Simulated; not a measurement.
# Optical spectrum of TaC, level by level

Settings are changed, step by step, from a base run on TaC. The cell comes from an older database entry, whose edges can differ from later determinations, mostly by under a per cent.

Program: an electronic-structure code. Level of theory: DFT, PBE, plane-wave PAW, default files, scalar-relativistic, independent-particle optical response without local fields. Results are calculated unless marked as measured.

The database entry behind the starting cell differs from later determinations by our own check (0.1 to 0.3 % short, probably kX units), so it need not match the best structure at ambient conditions.

### 1. Set-up

Symmetry: Fm-3m, No. 225, cubic system. The conventional cell has a = 4.446 Å, b = 4.446 Å, c = 4.446 Å, α = 90.00°, β = 90.00°, γ = 90.00°. Nearest to Ta lie 6 C at 2.22 Å. C has 6 Ta at 2.22 Å nearest. Farther neighbours are not listed.

### 2. Spectrum

The spectrum is a sum over vertical transitions between filled and empty bands at the fixed density, so many empty bands are needed.

input.yaml reads:

```yaml
crystal:
  lattice:
    - [0.0, 2.223, 2.223]
    - [2.223, 0.0, 2.223]
    - [2.223, 2.223, 0.0]
  atoms:
    - { symbol: Ta, position: [0.0, 0.0, 0.0] }
    - { symbol: C, position: [0.5, 0.5, 0.5] }
kpoints:
  mp_grid: { grid: [11, 11, 11] }
scf:
  occupations: { method: fermi_dirac, width: 0.05 }
hamiltonian:
  xc: pbe
  pseudopotentials: { kind: paw }
output:
  optics:
    e_range: [0, 20]
    de: 0.05
    sigma: 0.15
    drude_damping: 0.03
    nscf_kmesh: { grid: [14, 14, 14] }
    bands: { spectra_wanted_up_to: 20 }
```

Started as:

```bash
$ dft run input.yaml --threads 4 --pin off --max-ram 8192MiB --backend cpu --events-out ev --progress --plain --runs-dir out
```

Numbers of over 12 decimals in the logs are rounded to 6 here.

What it wrote:

```text
[...]
Crystal: 2 atoms, lattice volume = 21.971 Å³
Basis set: ecut = 420 eV, 411 PW (Γ)
Bands: 13, of which v1, the nominal top of the filled ones, is band 9 counted from 1 (8 counted from 0)
[...]
Space group: Fm-3m (ITA 225), of the structure as read, at distance tolerance 2.8e-5 Å
k-points: 56 of 1331
[...]
SCF 1 converged in 8 iterations: F = -10184.378142 eV  dr2 = 1.47e-12
[...]
SCF converged after 8 iterations
Free energy (F): -10184.378142 eV
[...]
Fermi energy:    20.256242 eV
[...]
(head of the table of spectra)
# intraband_term = drude
# n_periodic_directions = 3
# eps1_interband_at_0(xx yy zz xy xz yz) = 40.111990 40.111990 40.111990 0.000000 0.000000 -0.000000
# eps1_interband_at_0_completed(xx yy zz) = 40.150544 40.150544 40.150544
# k_sum = mesh_cells
# eps2_relative_error = 0.0045
# drude_weight_relative_error = 0.0056
# eps1_interband_at_0_relative_error = 0.0138
# f_sum_interband_n_eff(xx yy zz) = 14.146539 14.146539 14.146539
# f_sum_interband_n_eff_momentum_only(xx yy zz) = 11.925792 11.925792 11.925792
# fermi_ev = 20.165882
# fermi_mp_grid = 14 14 14
# fermi_mp_shift = 0 0 0
# occupation_method = fermi_dirac
# smearing_width_ev = 5e-2
# drude_damping_ev = 3e-2
# drude_plasma_energy_squared_ev2(xx yy zz xy xz yz) = 69.013120 69.013120 69.013120 0.000000 -0.000000 0.000000
# drude_plasma_energy_ev(xx yy zz) = 8.307414 8.307414 8.307414
# f_sum_intraband_n_eff(xx yy zz) = 1.099678 1.099678 1.099678
# f_sum_n_eff(xx yy zz) = 15.246216 15.246216 15.246216 of n_electrons = 17.000000
```

Run time: 4.1 s. Hardware: 4 threads of Intel Xeon Platinum 8559C (Emerald Rapids), shared host; peak memory 0.77 GiB; 14 s of CPU time.

Numbers from this step:

```
main peak of the optical conductivity above 1 eV, first axis : 8.860 eV
Drude plasma energy, first axis                              : 8.307 eV
bands summed                                                 : 23
spectra valid up to                                          : 27.52 eV
program's estimate of the k-sum error in Im epsilon          : 0.45 %
electrons in the f-sum                                       : 15.25
```

The Im ε, any direction has structure finer than the step of the table below, so its rows give means over 0.5 eV, whole bins alone (the curve runs from 0.3 to 20 eV). Peaks (eV: height): 4.75: 18.7, 8.85: 11.5, 11.70: 6.36.

Table of Im ε, any direction by photon energy; means over each step:

photon energy (eV), Im ε, any direction and a bar:
```
      1.0       13.1 ########################
      1.5       10.7 ###################
      2.0        8.7 ###############
      2.5        6.0 ##########
      3.0        6.1 ##########
      3.5        6.9 ############
      4.0        9.1 ################
      4.5       16.3 ##############################
      5.0       16.2 ##############################
      5.5       12.2 ######################
      6.0       10.3 ##################
      6.5        9.2 ################
      7.0       10.1 ##################
      7.5        8.2 ##############
      8.0        6.5 ###########
      8.5        7.4 #############
      9.0        8.9 ################
      9.5        4.3 #######
     10.0        5.4 #########
     10.5        5.0 ########
     11.0        3.8 ######
     11.5        5.0 ########
     12.0        5.5 #########
     12.5        4.5 #######
     13.0        3.3 #####
     13.5        2.7 ####
     14.0        2.1 ##
     14.5        2.1 ##
     15.0        2.0 ##
     15.5        1.3 #
     16.0        0.9 
     16.5        0.9 
     17.0        0.9 
     17.5        1.0 
     18.0        1.3 #
     18.5        1.4 #
     19.0        1.1 
     19.5        1.0
```

### 3. Functional LDA

Another local or semilocal functional on the same cell shows how much of the result is the choice of functional.

This step: DFT, LDA, plane-wave PAW, default files, scalar-relativistic, independent-particle optical response without local fields.

Edit input.yaml of step 2 so:

```diff
@@ -13,3 +13,3 @@
 hamiltonian:
-  xc: pbe
+  xc: lda
   pseudopotentials: { kind: paw }
```

What it wrote:

```text
[...]
Crystal: 2 atoms, lattice volume = 21.971 Å³
Basis set: ecut = 420 eV, 411 PW (Γ)
Bands: 13, of which v1, the nominal top of the filled ones, is band 9 counted from 1 (8 counted from 0)
[...]
k-points: 56 of 1331
[...]
SCF 1 converged in 6 iterations: F = -9926.962500 eV  dr2 = 9.58e-12
[...]
SCF converged after 6 iterations
Free energy (F): -9926.962500 eV
[...]
Fermi energy:    19.880942 eV
[...]
(head of the table of spectra)
# intraband_term = drude
# n_periodic_directions = 3
[...]
# eps1_interband_at_0_completed(xx yy zz) = 40.624752 40.624752 40.624752
# k_sum = mesh_cells
# eps2_relative_error = 0.0045
# drude_weight_relative_error = 0.0040
# eps1_interband_at_0_relative_error = 0.0135
# f_sum_interband_n_eff(xx yy zz) = 14.153320 14.153320 14.153320
# f_sum_interband_n_eff_momentum_only(xx yy zz) = 11.936932 11.936932 11.936932
# fermi_ev = 19.788521
# fermi_mp_grid = 14 14 14
# fermi_mp_shift = 0 0 0
# occupation_method = fermi_dirac
# smearing_width_ev = 5e-2
# drude_damping_ev = 3e-2
[...]
# drude_plasma_energy_ev(xx yy zz) = 8.232425 8.232425 8.232425
# f_sum_intraband_n_eff(xx yy zz) = 1.079915 1.079915 1.079915
# f_sum_n_eff(xx yy zz) = 15.233235 15.233235 15.233235 of n_electrons = 17.000000
```

It took 4.2 s on 4 threads; peak memory 0.77 GiB; 14 s of CPU time.

This step gave:

```
main peak of the optical conductivity above 1 eV, first axis : 8.750 eV
Drude plasma energy, first axis                              : 8.232 eV
spectra valid up to                                          : 27.57 eV
electrons in the f-sum                                       : 15.23
```

The Im ε has structure finer than the step of the table below, so its rows give means over 1 eV, whole bins alone (the curve runs from 0.3 to 20 eV). Peaks (eV: height): base run 4.8: 18.7, 8.8: 11.5, 11.7: 6.36; functional LDA 4.7: 18.6, 8.8: 12.1, 11.6: 6.41.

The runs together. Im ε against photon energy; means over each step:

```csv
photon energy (eV),base run,functional LDA
1,15.8,15.9
2,8.40,8.60
3,6.15,6.41
4,9.92,10.9
5,15.9,15.8
6,10.4,10.4
7,9.64,9.65
8,6.67,6.69
9,7.58,7.45
10,5.08,5.16
11,4.11,4.09
12,5.48,5.34
13,3.42,3.39
14,2.19,2.32
15,1.89,1.79
16,0.986,0.962
17,0.919,0.936
18,1.27,1.22
19,1.13,1.14
```

The conductivity's main peak above 1 eV goes from 8.86 to 8.75 eV and the Drude plasma energy along the first axis goes from 8.31 to 8.23 eV, at about the same cost.

### 4. Spin-orbit coupling

Does spin-orbit coupling matter here? It needs spinor wave functions, so it costs several times more.

This step: DFT, PBE, plane-wave PAW, default files, with spin-orbit coupling, independent-particle optical response without local fields.

Edit input.yaml of step 3 so:

```diff
@@ -13,4 +13,7 @@
 hamiltonian:
-  xc: lda
-  pseudopotentials: { kind: paw }
+  xc: pbe
+  pseudopotentials: { kind: paw_fr }
+magnetization:
+  noncollinear: true
+  spin_orbit: true
 output:
```

What it wrote:

```text
[...]
Crystal: 2 atoms, lattice volume = 21.971 Å³
Basis set: ecut = 420 eV, 411 PW (Γ)
Bands: 26, of which v1, the nominal top of the filled ones, is band 17 counted from 1 (16 counted from 0)
[...]
k-points: 56 of 1331
[...]
SCF 1 converged in 9 iterations: F = -10206.924094 eV  dr2 = 2.38e-13
[...]
SCF converged after 9 iterations
Magnetization: |M| = 0.0000 μB,  M = (+0.0000, +0.0000, +0.0000) μB
[...]
Free energy (F): -10206.924094 eV
[...]
Fermi energy:    20.261778 eV
[...]
(head of the table of spectra)
# intraband_term = drude
# n_periodic_directions = 3
[...]
# eps1_interband_at_0_completed(xx yy zz) = 38.014267 38.014267 38.014267
# k_sum = mesh_cells
# eps2_relative_error = 0.0039
# drude_weight_relative_error = 0.0061
# eps1_interband_at_0_relative_error = 0.0119
# f_sum_interband_n_eff(xx yy zz) = 14.155185 14.155185 14.155185
# f_sum_interband_n_eff_momentum_only(xx yy zz) = 11.961365 11.961365 11.961365
# fermi_ev = 20.169407
# fermi_mp_grid = 14 14 14
# fermi_mp_shift = 0 0 0
# occupation_method = fermi_dirac
# smearing_width_ev = 5e-2
# drude_damping_ev = 3e-2
[...]
# drude_plasma_energy_ev(xx yy zz) = 8.270020 8.270020 8.270020
# f_sum_intraband_n_eff(xx yy zz) = 1.089800 1.089800 1.089800
# f_sum_n_eff(xx yy zz) = 15.244985 15.244985 15.244985 of n_electrons = 17.000000
```

Run time: 18 s. Hardware: 4 threads; peak memory 1.7 GiB; 66 s of CPU time.

Numbers from this step:

- main peak of the optical conductivity above 1 eV, first axis: 8.919 eV
- Drude plasma energy, first axis: 8.270 eV
- bands summed: 46
- spectra valid up to: 27.54 eV
- program's estimate of the k-sum error in Im epsilon: 0.39 %
- electrons in the f-sum: 15.24

The Im ε has structure finer than the step of the table below, so its rows give means over 0.5 eV, whole bins alone (the curve runs from 0.3 to 20 eV). Peaks (eV: height): base run 4.75: 18.7, 8.85: 11.5, 11.70: 6.36; spin-orbit coupling 4.70: 17.6, 8.90: 10.4.

The runs together. Table of Im ε by photon energy; means over each step:

```csv
photon energy (eV),base run,spin-orbit coupling
1.0,13.1,12.9
1.5,10.7,11.0
2.0,8.70,8.75
2.5,6.02,6.06
3.0,6.08,6.05
3.5,6.90,6.87
4.0,9.07,9.54
4.5,16.3,16.0
5.0,16.2,15.4
5.5,12.2,12.2
6.0,10.3,10.7
6.5,9.16,9.21
7.0,10.1,9.96
7.5,8.17,7.87
8.0,6.46,6.97
8.5,7.38,6.80
9.0,8.90,8.61
9.5,4.30,4.84
10.0,5.44,5.43
10.5,4.96,5.15
11.0,3.80,4.06
11.5,5.03,4.62
12.0,5.53,5.57
12.5,4.54,4.52
13.0,3.31,3.44
13.5,2.73,2.76
14.0,2.06,2.00
14.5,2.11,2.14
15.0,1.98,1.97
15.5,1.34,1.34
16.0,0.938,0.931
16.5,0.873,0.868
17.0,0.906,0.926
17.5,1.03,1.09
18.0,1.32,1.24
18.5,1.38,1.38
19.0,1.08,1.02
19.5,0.980,0.992
```

The conductivity's main peak above 1 eV goes from 8.86 to 8.92 eV and the Drude plasma energy along the first axis goes from 8.31 to 8.27 eV, at 4.2 times the base run's time.

### 5. Cost and result

Times are for 4 threads of Intel Xeon Platinum 8559C (Emerald Rapids), shared host. The series side by side:

```csv
no.,run,"Drude plasma energy, first axis (eV)","main peak of the optical conductivity above 1 eV, first axis (eV)",time,memory (GiB)
1,spectrum,8.307,8.860,4.1 s,0.77
2,functional LDA,8.232,8.750,4.2 s,0.77
3,spin-orbit coupling,8.270,8.919,18 s,1.7
```

### 6. Summary of results

```
main peak of the optical conductivity above 1 eV, first axis : 8.86 eV
Drude plasma energy, first axis                              : 8.31 eV
```

**Reading.** The Drude plasma energy along the first axis changes by under 1 % in “functional LDA” and “spin-orbit coupling”. Along x the bare Drude plasma energy is 8.3 eV; Re ε first rises through zero at 2.62 eV, far lower, because interband transitions screen the carriers. Im ε is 5.8 there, so the loss peak at that energy is weak. In the base run ε includes the program's bounded estimate of what the bands above those summed add. The carriers' damping of 0.03 eV is typed, not computed; at 0.8 eV the carriers give 28 % of Im ε along the first axis; the rest comes from the sum over bands, which at low energy also holds close bands and the noise of the mesh. Spin-orbit coupling is left out of the base run although heavy atoms are present. The Fermi-Dirac width of 0.05 eV acts as an electron temperature of 580 K in the carriers' term.

[Logs are printed without paths, hosts, clocks, repeated set-up lines and the standing remarks that a program may print on its own settings, such as how far it seeks lower states.]

[Hosts, paths, dates, database ids (printed as entryN), source tags and the programs' standing remarks are cut or masked in the printed files.]
